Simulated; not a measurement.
# Magnetic state of hypothetical TlCrO2 from several starts

Wanted: the moments of hypothetical TlCrO2 and the energy of each order that was tried.

Method: PBEsol with U = 2.1 eV on Cr d; plane-wave spin-polarised DFT, collinear, default PAW files, relaxation of atoms and cell.

This is a report of a sequence of runs, with most program output left out.

### 1. The starting structure

The structure is trigonal, space group P-3m1 (No. 164). Conventional cell: a = 3.611 Å, b = 3.611 Å, c = 6.983 Å, α = 90.00°, β = 90.00°, γ = 120.00°. Nearest to Cr lie 6 O at 2.45 Å. Tl has 6 O at 3.04 Å nearest. O has 3 Cr at 2.45 Å nearest. invented: TlCrTe2 (P-3m1) with O for Te. Farther neighbours and most contacts between anions are not listed.

As a file:

```cif
data_structure
_symmetry_space_group_name_H-M 'P-3m1'
_symmetry_Int_Tables_number 164
_cell_length_a 3.6106
_cell_length_b 3.6106
_cell_length_c 6.9834
_cell_angle_alpha 90.000
_cell_angle_beta 90.000
_cell_angle_gamma 120.000
_cell_volume 78.84
loop_
_atom_site_label
_atom_site_type_symbol
_atom_site_symmetry_multiplicity
_atom_site_Wyckoff_symbol
_atom_site_fract_x
_atom_site_fract_y
_atom_site_fract_z
_atom_site_occupancy
Cr1 Cr 1 b 0.00000 0.00000 0.50000 1
Tl1 Tl 1 a 0.00000 0.00000 0.00000 1
O1 O 2 d 0.66667 0.33333 0.68330 1
```

### 2. A first, coarse relaxation

Lattice and positions are set free, within the symmetry that the program keeps.

File input.yaml:

```yaml
crystal:
  lattice:
    - [3.610625, 0.0, 0.0]
    - [-1.805312, 3.126893, 0.0]
    - [0.0, 0.0, 6.983358]
  atoms:
    - { symbol: Cr, position: [0.0, 0.0, 0.5], spin: 3.0 }
    - { symbol: Tl, position: [0.0, 0.0, 0.0] }
    - { symbol: O, position: [0.66666667, 0.33333333, 0.68330262] }
    - { symbol: O, position: [0.33333333, 0.66666667, 0.31669738] }
magnetization:
  spin_polarized: true
kpoints:
  mp_grid: { grid: [6, 6, 2] }
hamiltonian:
  xc: pbesol
  hubbard: { sites: [{ species: Cr, l: d, u_eff: 2.1 }] }
scf:
  occupations: { method: fermi_dirac, width: 0.1 }
  lower_state_search: "off"
relax:
  adjacent_minimum: "off"
  f_tol: 0.05
  max_steps: 40
  cell: { stress_tol: 0.5 }
```

The run is started by

```
dft run input.yaml --threads 2 --pin off --max-ram 5120MiB --backend cpu --events-out ev --progress --plain --runs-dir out
```

It took 13 s on 2 threads of Arm Neoverse V2, shared host; peak memory 0.41 GiB.

The steps of the relaxation:

| step | energy less that of the first step (eV) | largest force component (eV/Å) | pressure (GPa) | volume (Å³) |
| --- | --- | --- | --- | --- |
| 1 | 0.0000 | 1.9064 | -21.62 | 78.84 |
| 2 | -1.9639 | 1.4281 | -20.73 | 67.88 |
| 3 | -3.1826 | 0.5752 | -13.98 | 59.45 |
| 4 | -3.6496 | 0.2360 | -0.57 | 52.62 |
| 5 | -3.6807 | 0.1361 | 1.17 | 52.01 |
| 6 | -3.6810 | 0.0907 | -0.26 | 52.30 |
| 7 | -3.6817 | 0.0033 | 0.03 | 52.31 |
| 8* | -3.6661 | 0.0027 | -0.48 | 52.31 |

Relaxation steps marked * repeat the geometry before them on a plane-wave basis chosen anew for their cell, so energy and pressure can jump there.

Forces are held to the 12 operations that the run works with; a distortion that breaks them can't arise in this run.

| cell as run | before | after | change |
| --- | --- | --- | --- |
| a (Å) | 3.611 | 3.033 | -16.0 % |
| b (Å) | 3.611 | 3.033 | -16.0 % |
| c (Å) | 6.983 | 6.564 | -6.0 % |
| volume (Å³/atom) | 19.71 | 13.08 | -33.7 % |

The atoms that moved most (Å, as changes of fractional coordinates times the final cell):

| atom | dx | dy | dz | length |
| --- | --- | --- | --- | --- |
| O4 | 0.000 | 0.000 | 0.230 | 0.230 |
| O3 | 0.000 | 0.000 | -0.230 | 0.230 |

The relaxation ends with a largest force component of 0.0027 eV/Å and a pressure of -0.48 GPa.

### 3. Relaxing the structure

This relaxation starts from the cell in which the run before ended, with a plane-wave basis chosen for that cell.

input.yaml, the sections that differ from step 2:

```yaml
crystal:
  lattice:
    - [3.03336655, -2.4e-07, 0.0]
    - [-1.51668307, 2.62697261, 0.0]
    - [0.0, 0.0, 6.56446173]
  atoms:
    - { symbol: Cr, position: [0.0, 0.0, 0.5], spin: 3.0 }
    - { symbol: Tl, position: [0.0, 0.0, 0.0] }
    - { symbol: O, position: [0.66666667, 0.33333333, 0.64821163] }
    - { symbol: O, position: [0.33333333, 0.66666667, 0.35178837] }
kpoints:
  mp_grid: { grid: [8, 8, 4] }
relax:
  adjacent_minimum: "off"
  f_tol: 0.01
  max_steps: 60
  cell: {}
# magnetization, hamiltonian, scf: as in step 2
```

Wall time 14 s (2 threads); peak memory 0.44 GiB; 27 s of CPU time.

The steps of the relaxation:

| step | energy less that of the first step (eV) | largest force component (eV/Å) | pressure (GPa) | volume (Å³) |
| --- | --- | --- | --- | --- |
| 1 | 0.0000 | 0.0693 | -0.06 | 52.31 |
| 2 | -0.0028 | 0.0136 | 1.37 | 51.46 |
| 3 | -0.0039 | 0.0123 | -0.07 | 52.10 |
| 4 | -0.0041 | 0.0020 | 0.03 | 52.04 |
| 5* | -0.0033 | 0.0020 | 0.01 | 52.04 |

Relaxation steps marked * repeat the geometry before them on a plane-wave basis chosen anew for their cell, so energy and pressure can jump there. Relaxation step 2 was tried and not accepted.

The run keeps the 12 symmetry operations that it works with, so distortions that break them were not tested.

| conventional cell, symmetrised | before | after | change |
| --- | --- | --- | --- |
| a (Å) | 3.033 | 3.041 | +0.2 % |
| b (Å) | 3.033 | 3.041 | +0.2 % |
| c (Å) | 6.564 | 6.498 | -1.0 % |
| volume (Å³/atom) | 13.08 | 13.01 | -0.5 % |

The atoms that moved most (Å, as changes of fractional coordinates times the final cell):

| atom | dx | dy | dz | length |
| --- | --- | --- | --- | --- |
| O3 | 0.000 | 0.000 | 0.011 | 0.011 |
| O4 | 0.000 | 0.000 | -0.011 | 0.011 |

The relaxation ends with a largest force component of 0.0020 eV/Å and a pressure of 0.01 GPa.

### 4. Order 1, typed as ferro +

The density is converged from the given moments; the state reached depends on that start.

All moments start parallel, the simplest order.

input.yaml, the sections that differ from step 3:

```yaml
crystal:
  lattice:
    - [3.04091968, -2.4e-07, 0.0]
    - [-1.52045963, 2.63351382, 0.0]
    - [0.0, 0.0, 6.49843017]
  atoms:
    - { symbol: Cr, position: [0.0, 0.0, 0.5], spin: 3.0 }
    - { symbol: Tl, position: [0.0, 0.0, 0.0] }
    - { symbol: O, position: [0.66666667, 0.33333333, 0.64986752] }
    - { symbol: O, position: [0.33333333, 0.66666667, 0.35013248] }
scf:
  occupations: { method: fermi_dirac, width: 0.1 }
checkpoint:
  write: ground.run
  compress: false
  write_wavefunctions: false
  write_every: 100000
# magnetization, kpoints, hamiltonian: as in step 3
# relax: removed
```

The job ended after 4 s (2 threads; peak memory 0.4 GiB).

Site moment by atom:

| atom | site moment (μB) |
| --- | --- |
| Cr1 | 2.41 |
| Tl2 | 0.02 |
| O3 | -0.05 |
| O4 | -0.05 |

The run ends ferromagnetic, with moments up to 2.41 μB.

### 5. Order 2, typed as antiferro q=(0,0,1/2) +−

Wavevectors q are in fractions of the reciprocal vectors of the first cell as typed.

Opposed moments come next; the k mesh has the same density, so that energies compare.

The shells start from the occupation matrices of the lowest run so far, in the hope that the orders share one orbital state.

The cell is doubled to 8 atoms to hold this order.

File input.yaml:

```yaml
crystal:
  lattice:
    - [3.04091968, -2.4e-07, 0.0]
    - [-1.52045963, 2.63351382, 0.0]
    - [0.0, 0.0, 12.99686034]
  atoms:
    - { symbol: Cr, position: [0.0, 0.0, 0.25], spin: 3.0 }
    - { symbol: Cr, position: [0.0, 0.0, 0.75], spin: -3.0 }
    - { symbol: Tl, position: [0.0, 0.0, 0.0] }
    - { symbol: Tl, position: [0.0, 0.0, 0.5] }
    - { symbol: O, position: [0.66666667, 0.33333333, 0.32493376] }
    - { symbol: O, position: [0.66666667, 0.33333333, 0.82493376] }
    - { symbol: O, position: [0.33333333, 0.66666667, 0.17506624] }
    - { symbol: O, position: [0.33333333, 0.66666667, 0.67506624] }
magnetization:
  spin_polarized: true
kpoints:
  mp_grid: { grid: [8, 8, 2] }
hamiltonian:
  xc: pbesol
  hubbard:
    occupation_matrices:
      a0_more:
        matrix:
          - [0.9389, 0.0, 0.0, 0.0, 0.0]
          - [0.0, 0.6181, 0.0, 0.0, 0.2964]
          - [0.0, 0.0, 0.6181, 0.2964, 0.0]
          - [0.0, 0.0, 0.2964, 0.722, 0.0]
          - [0.0, 0.2964, 0.0, 0.0, 0.722]
      a0_less:
        matrix:
          - [0.0879, 0.0, 0.0, 0.0, 0.0]
          - [0.0, 0.1761, 0.0, 0.0, -0.076]
          - [0.0, 0.0, 0.1761, -0.076, 0.0]
          - [0.0, 0.0, -0.076, 0.1622, 0.0]
          - [0.0, -0.076, 0.0, 0.0, 0.1622]
    sites:
      - { site: 0, l: d, u_eff: 2.1, starting_ns: [{ spin: up, occupation_matrix: a0_more }, { spin: down, occupation_matrix: a0_less }] }
      - { site: 1, l: d, u_eff: 2.1, starting_ns: [{ spin: up, occupation_matrix: a0_less }, { spin: down, occupation_matrix: a0_more }] }
scf:
  occupations: { method: fermi_dirac, width: 0.1 }
  lower_state_search: "off"
checkpoint:
  write: ground.run
  compress: false
  write_wavefunctions: false
  write_every: 100000
```

The job ended after 5 s (2 threads; peak memory 0.53 GiB).

Site moment by atom:

| atom | site moment (μB) |
| --- | --- |
| Cr1 | 2.41 |
| Cr2 | -2.41 |
| Tl3 | 0.00 |
| Tl4 | 0.00 |
| O5 | -0.05 |
| O6 | 0.05 |
| O7 | -0.05 |
| O8 | 0.05 |

The run ends antiferromagnetic, with moments up to 2.41 μB, 0.447 meV an atom below the first run in free energy.

### 6. Run 3 (antiferro q=(0,1/2,1/2) +−)

The shells start from the occupation matrices of the lowest run so far, in the hope that the orders share one orbital state.

This order needs a doubled cell of 8 atoms.

This run holds the same structure in another cell (b 3.041 → 6.082 Å, c 12.997 → 7.175 Å, α 90.0 → 64.9°, β 90.0 → 102.2°).

File input.yaml:

```yaml
crystal:
  lattice:
    - [3.04091968, -2.4e-07, 0.0]
    - [-3.04091926, 5.26702764, 0.0]
    - [-1.52045963, 2.63351382, 6.49843017]
  atoms:
    - { symbol: Cr, position: [0.0, 0.75, 0.5], spin: 3.0 }
    - { symbol: Cr, position: [0.0, 0.25, 0.5], spin: -3.0 }
    - { symbol: Tl, position: [0.0, 0.0, 0.0] }
    - { symbol: Tl, position: [0.0, 0.5, 0.0] }
    - { symbol: O, position: [0.66666667, 0.841732905, 0.64986752] }
    - { symbol: O, position: [0.66666667, 0.341732905, 0.64986752] }
    - { symbol: O, position: [0.33333333, 0.158267095, 0.35013248] }
    - { symbol: O, position: [0.33333333, 0.658267095, 0.35013248] }
magnetization:
  spin_polarized: true
kpoints:
  mp_grid: { grid: [8, 8, 8] }
hamiltonian:
  xc: pbesol
  hubbard:
    occupation_matrices:
      a0_more:
        matrix:
          - [0.9388, 0.0, 0.0, 0.0, 0.0]
          - [0.0, 0.6174, 0.0, 0.0, 0.2959]
          - [0.0, 0.0, 0.6174, 0.2959, 0.0]
          - [0.0, 0.0, 0.2959, 0.722, 0.0]
          - [0.0, 0.2959, 0.0, 0.0, 0.722]
      a0_less:
        matrix:
          - [0.0882, 0.0, 0.0, 0.0, 0.0]
          - [0.0, 0.1765, 0.0, 0.0, -0.0761]
          - [0.0, 0.0, 0.1765, -0.0761, 0.0]
          - [0.0, 0.0, -0.0761, 0.1626, 0.0]
          - [0.0, -0.0761, 0.0, 0.0, 0.1626]
    sites:
      - { site: 0, l: d, u_eff: 2.1, starting_ns: [{ spin: up, occupation_matrix: a0_more }, { spin: down, occupation_matrix: a0_less }] }
      - { site: 1, l: d, u_eff: 2.1, starting_ns: [{ spin: up, occupation_matrix: a0_less }, { spin: down, occupation_matrix: a0_more }] }
scf:
  occupations: { method: fermi_dirac, width: 0.1 }
  lower_state_search: "off"
checkpoint:
  write: ground.run
  compress: false
  write_wavefunctions: false
  write_every: 100000
```

Run time: 66 s. Hardware: 2 threads; peak memory 1.4 GiB; 2.2 min of CPU time.

Site moment by atom:

| atom | site moment (μB) |
| --- | --- |
| Cr1 | 2.36 |
| Cr2 | -2.36 |
| Tl3 | 0.00 |
| Tl4 | 0.00 |
| O5 | -0.01 |
| O6 | 0.01 |
| O7 | 0.01 |
| O8 | -0.01 |

The run ends antiferromagnetic, with moments up to 2.36 μB, 6.64 meV an atom above the first run in free energy.

### 7. Start 4: antiferro q=(0,1/2,0) +−

To compare like with like, the orbital state of the lowest run so far is carried over.

The cell is doubled to 8 atoms to hold this order.

This run holds the same structure in another cell (c 7.175 → 6.498 Å, α 64.9 → 90.0°, β 102.2 → 90.0°).

input.yaml, the sections that differ from step 6:

```yaml
crystal:
  lattice:
    - [3.04091968, -2.4e-07, 0.0]
    - [-3.04091926, 5.26702764, 0.0]
    - [0.0, 0.0, 6.49843017]
  atoms:
    - { symbol: Cr, position: [0.0, 0.0, 0.5], spin: 3.0 }
    - { symbol: Cr, position: [0.0, 0.5, 0.5], spin: -3.0 }
    - { symbol: Tl, position: [0.0, 0.0, 0.0] }
    - { symbol: Tl, position: [0.0, 0.5, 0.0] }
    - { symbol: O, position: [0.66666667, 0.166666665, 0.64986752] }
    - { symbol: O, position: [0.66666667, 0.666666665, 0.64986752] }
    - { symbol: O, position: [0.33333333, 0.333333335, 0.35013248] }
    - { symbol: O, position: [0.33333333, 0.833333335, 0.35013248] }
kpoints:
  mp_grid: { grid: [8, 4, 4] }
# magnetization, hamiltonian, scf, checkpoint: as in step 6
```

The job ended after 19 s (2 threads; peak memory 0.71 GiB).

The run ends antiferromagnetic, with moments up to 2.36 μB, 5.98 meV an atom above the first run in free energy.

### 8. Start 5: ferro +

The same order again, its shells started from the orbital state of the lowest run.

File input.yaml:

```yaml
crystal:
  lattice:
    - [3.04091968, -2.4e-07, 0.0]
    - [-1.52045963, 2.63351382, 0.0]
    - [0.0, 0.0, 6.49843017]
  atoms:
    - { symbol: Cr, position: [0.0, 0.0, 0.5], spin: 3.0 }
    - { symbol: Tl, position: [0.0, 0.0, 0.0] }
    - { symbol: O, position: [0.66666667, 0.33333333, 0.64986752] }
    - { symbol: O, position: [0.33333333, 0.66666667, 0.35013248] }
magnetization:
  spin_polarized: true
kpoints:
  mp_grid: { grid: [8, 8, 4] }
hamiltonian:
  xc: pbesol
  hubbard:
    occupation_matrices:
      a0_more:
        matrix:
          - [0.9388, 0.0, 0.0, 0.0, 0.0]
          - [0.0, 0.6174, 0.0, 0.0, 0.2959]
          - [0.0, 0.0, 0.6174, 0.2959, 0.0]
          - [0.0, 0.0, 0.2959, 0.722, 0.0]
          - [0.0, 0.2959, 0.0, 0.0, 0.722]
      a0_less:
        matrix:
          - [0.0882, 0.0, 0.0, 0.0, 0.0]
          - [0.0, 0.1765, 0.0, 0.0, -0.0761]
          - [0.0, 0.0, 0.1765, -0.0761, 0.0]
          - [0.0, 0.0, -0.0761, 0.1626, 0.0]
          - [0.0, -0.0761, 0.0, 0.0, 0.1626]
    sites:
      - { site: 0, l: d, u_eff: 2.1, starting_ns: [{ spin: up, occupation_matrix: a0_more }, { spin: down, occupation_matrix: a0_less }] }
scf:
  occupations: { method: fermi_dirac, width: 0.1 }
  lower_state_search: "off"
checkpoint:
  write: ground.run
  compress: false
  write_wavefunctions: false
  write_every: 100000
```

Elapsed: 4.3 s, on 2 threads; peak memory 0.4 GiB.

The run ends ferromagnetic, with moments up to 2.41 μB.

It ends on the same state as the earlier run of this order.

### 9. The states side by side

Lowest of the starts tried; no proof of the ground state. Ranking, by row:

| typed order | final state | order kept | energy over the lowest (meV an atom) | energy (meV a magnetic atom) | largest moment (μB) | net moment (μB a cell) | atoms |
| --- | --- | --- | --- | --- | --- | --- | --- |
| antiferro q=(0,0,1/2) +- | antiferromagnetic | yes | 0 | 0 | 2.406 | 0 | 8 |
| ferro + | ferromagnetic | yes | 0.447 | 1.786 | 2.409 | 2.883 | 4 |
| antiferro q=(0,1/2,0) +- | antiferromagnetic | yes | 6.422 | 25.69 | 2.358 | 0 | 8 |
| antiferro q=(0,1/2,1/2) +- | antiferromagnetic | yes | 7.083 | 28.33 | 2.356 | 0 | 8 |

### 10. Check by the couplings

Couplings from a run on the lowest state (constrained moments), for some of the shells:

| pair | distance (Å) | mean J (meV) | range within the shell (meV) |
| --- | --- | --- | --- |
| Cr–Cr | 3.04 | 3.87 | 0 |
| Cr–Cr | 5.27 | -0.0881 | 0 |
| Cr–Cr | 6.08 | 0.0722 | 0 |
| Cr–Cr | 6.50 | 0.244 | 0 |
| Cr–Cr | 7.17 | -0.00274 | 0 |
| Cr–Cr | 8.05 | -0.0516 | 0 |
| Cr–Cr | 8.36 | -0.0539 | 0.14 |
| Cr–Cr | 8.90 | 0.0174 | 0 |

With E = −Σ J e·e over ordered pairs, summed pair by pair out to 10.96 Å, the orders cost (meV a magnetic atom):

| typed order | self-consistent | from the couplings |
| --- | --- | --- |
| antiferro q=(0,0,1/2) +- | 0.0 | 0.0 |
| ferro + | 1.8 | 0.9 |
| antiferro q=(0,1/2,0) +- | 25.7 | 29.0 |
| antiferro q=(0,1/2,1/2) +- | 28.3 | 31.1 |

### 11. What came out

```yaml
lowest_state_found: antiferromagnetic (typed antiferro q=(0,0,1/2) +−)
largest_site_moment_in_that_state: 2.41 μB
net_moment_a_cell_in_that_state: 0 μB
next_state: ferromagnetic, 1.79 meV a magnetic atom higher
```

Of the runs that finished, the antiferromagnetic state from the start «antiferro q=(0,0,1/2) +−» lies lowest, with moments up to 2.41 μB, 1.8 meV a magnetic atom below the next, a ferromagnetic state. The two lowest states lie so close that the mesh, the functional or spin–orbit coupling could swap them. The moments on Cr change by no more than 3 % between the orders, so they keep their size. The couplings rank the orders as the self-consistent runs do; the largest miss is 3.27 meV, on an order at 25.7 meV. These are free energies at a smearing of 0.1 eV. Over both relaxations the volume changed by -34.0 %. The shortest Cr–Cr distance went from 3.61 to 3.04 Å.

To bear in mind: The k meshes of the cells are not all equivalent, which blurs small differences. Only free energies at a smearing of 0.1 eV are compared; with states at the Fermi level the differences shift at zero width. Only the starts of this study were tried, which is no proof of the ground state: further patterns and wavevectors are not in the ranking. The program's own search for lower states was off in the run that this rests on. This state has no gap, for one spin at least. Whether the real crystal is a metal was not checked: correlation or a distortion that this level or cell lacks can open a gap in such compounds, and a U can create order in a metal. The compound is invented; its stability against other structures was not tested.

[Logs and program files are shortened in this print: banners, set-up blocks, solver, clock and traceback lines can be left out without a mark of their own.]

[Logs are printed without paths, hosts, clocks, repeated set-up lines and the standing remarks that a program may print on its own settings, such as how far it seeks lower states.]

[Hosts, paths, dates, database ids (printed as entryN), source tags and the programs' standing remarks are cut or masked in the printed files.]

[Where a cell is said to come from a database of computed structures, the database is the Materials Project.]
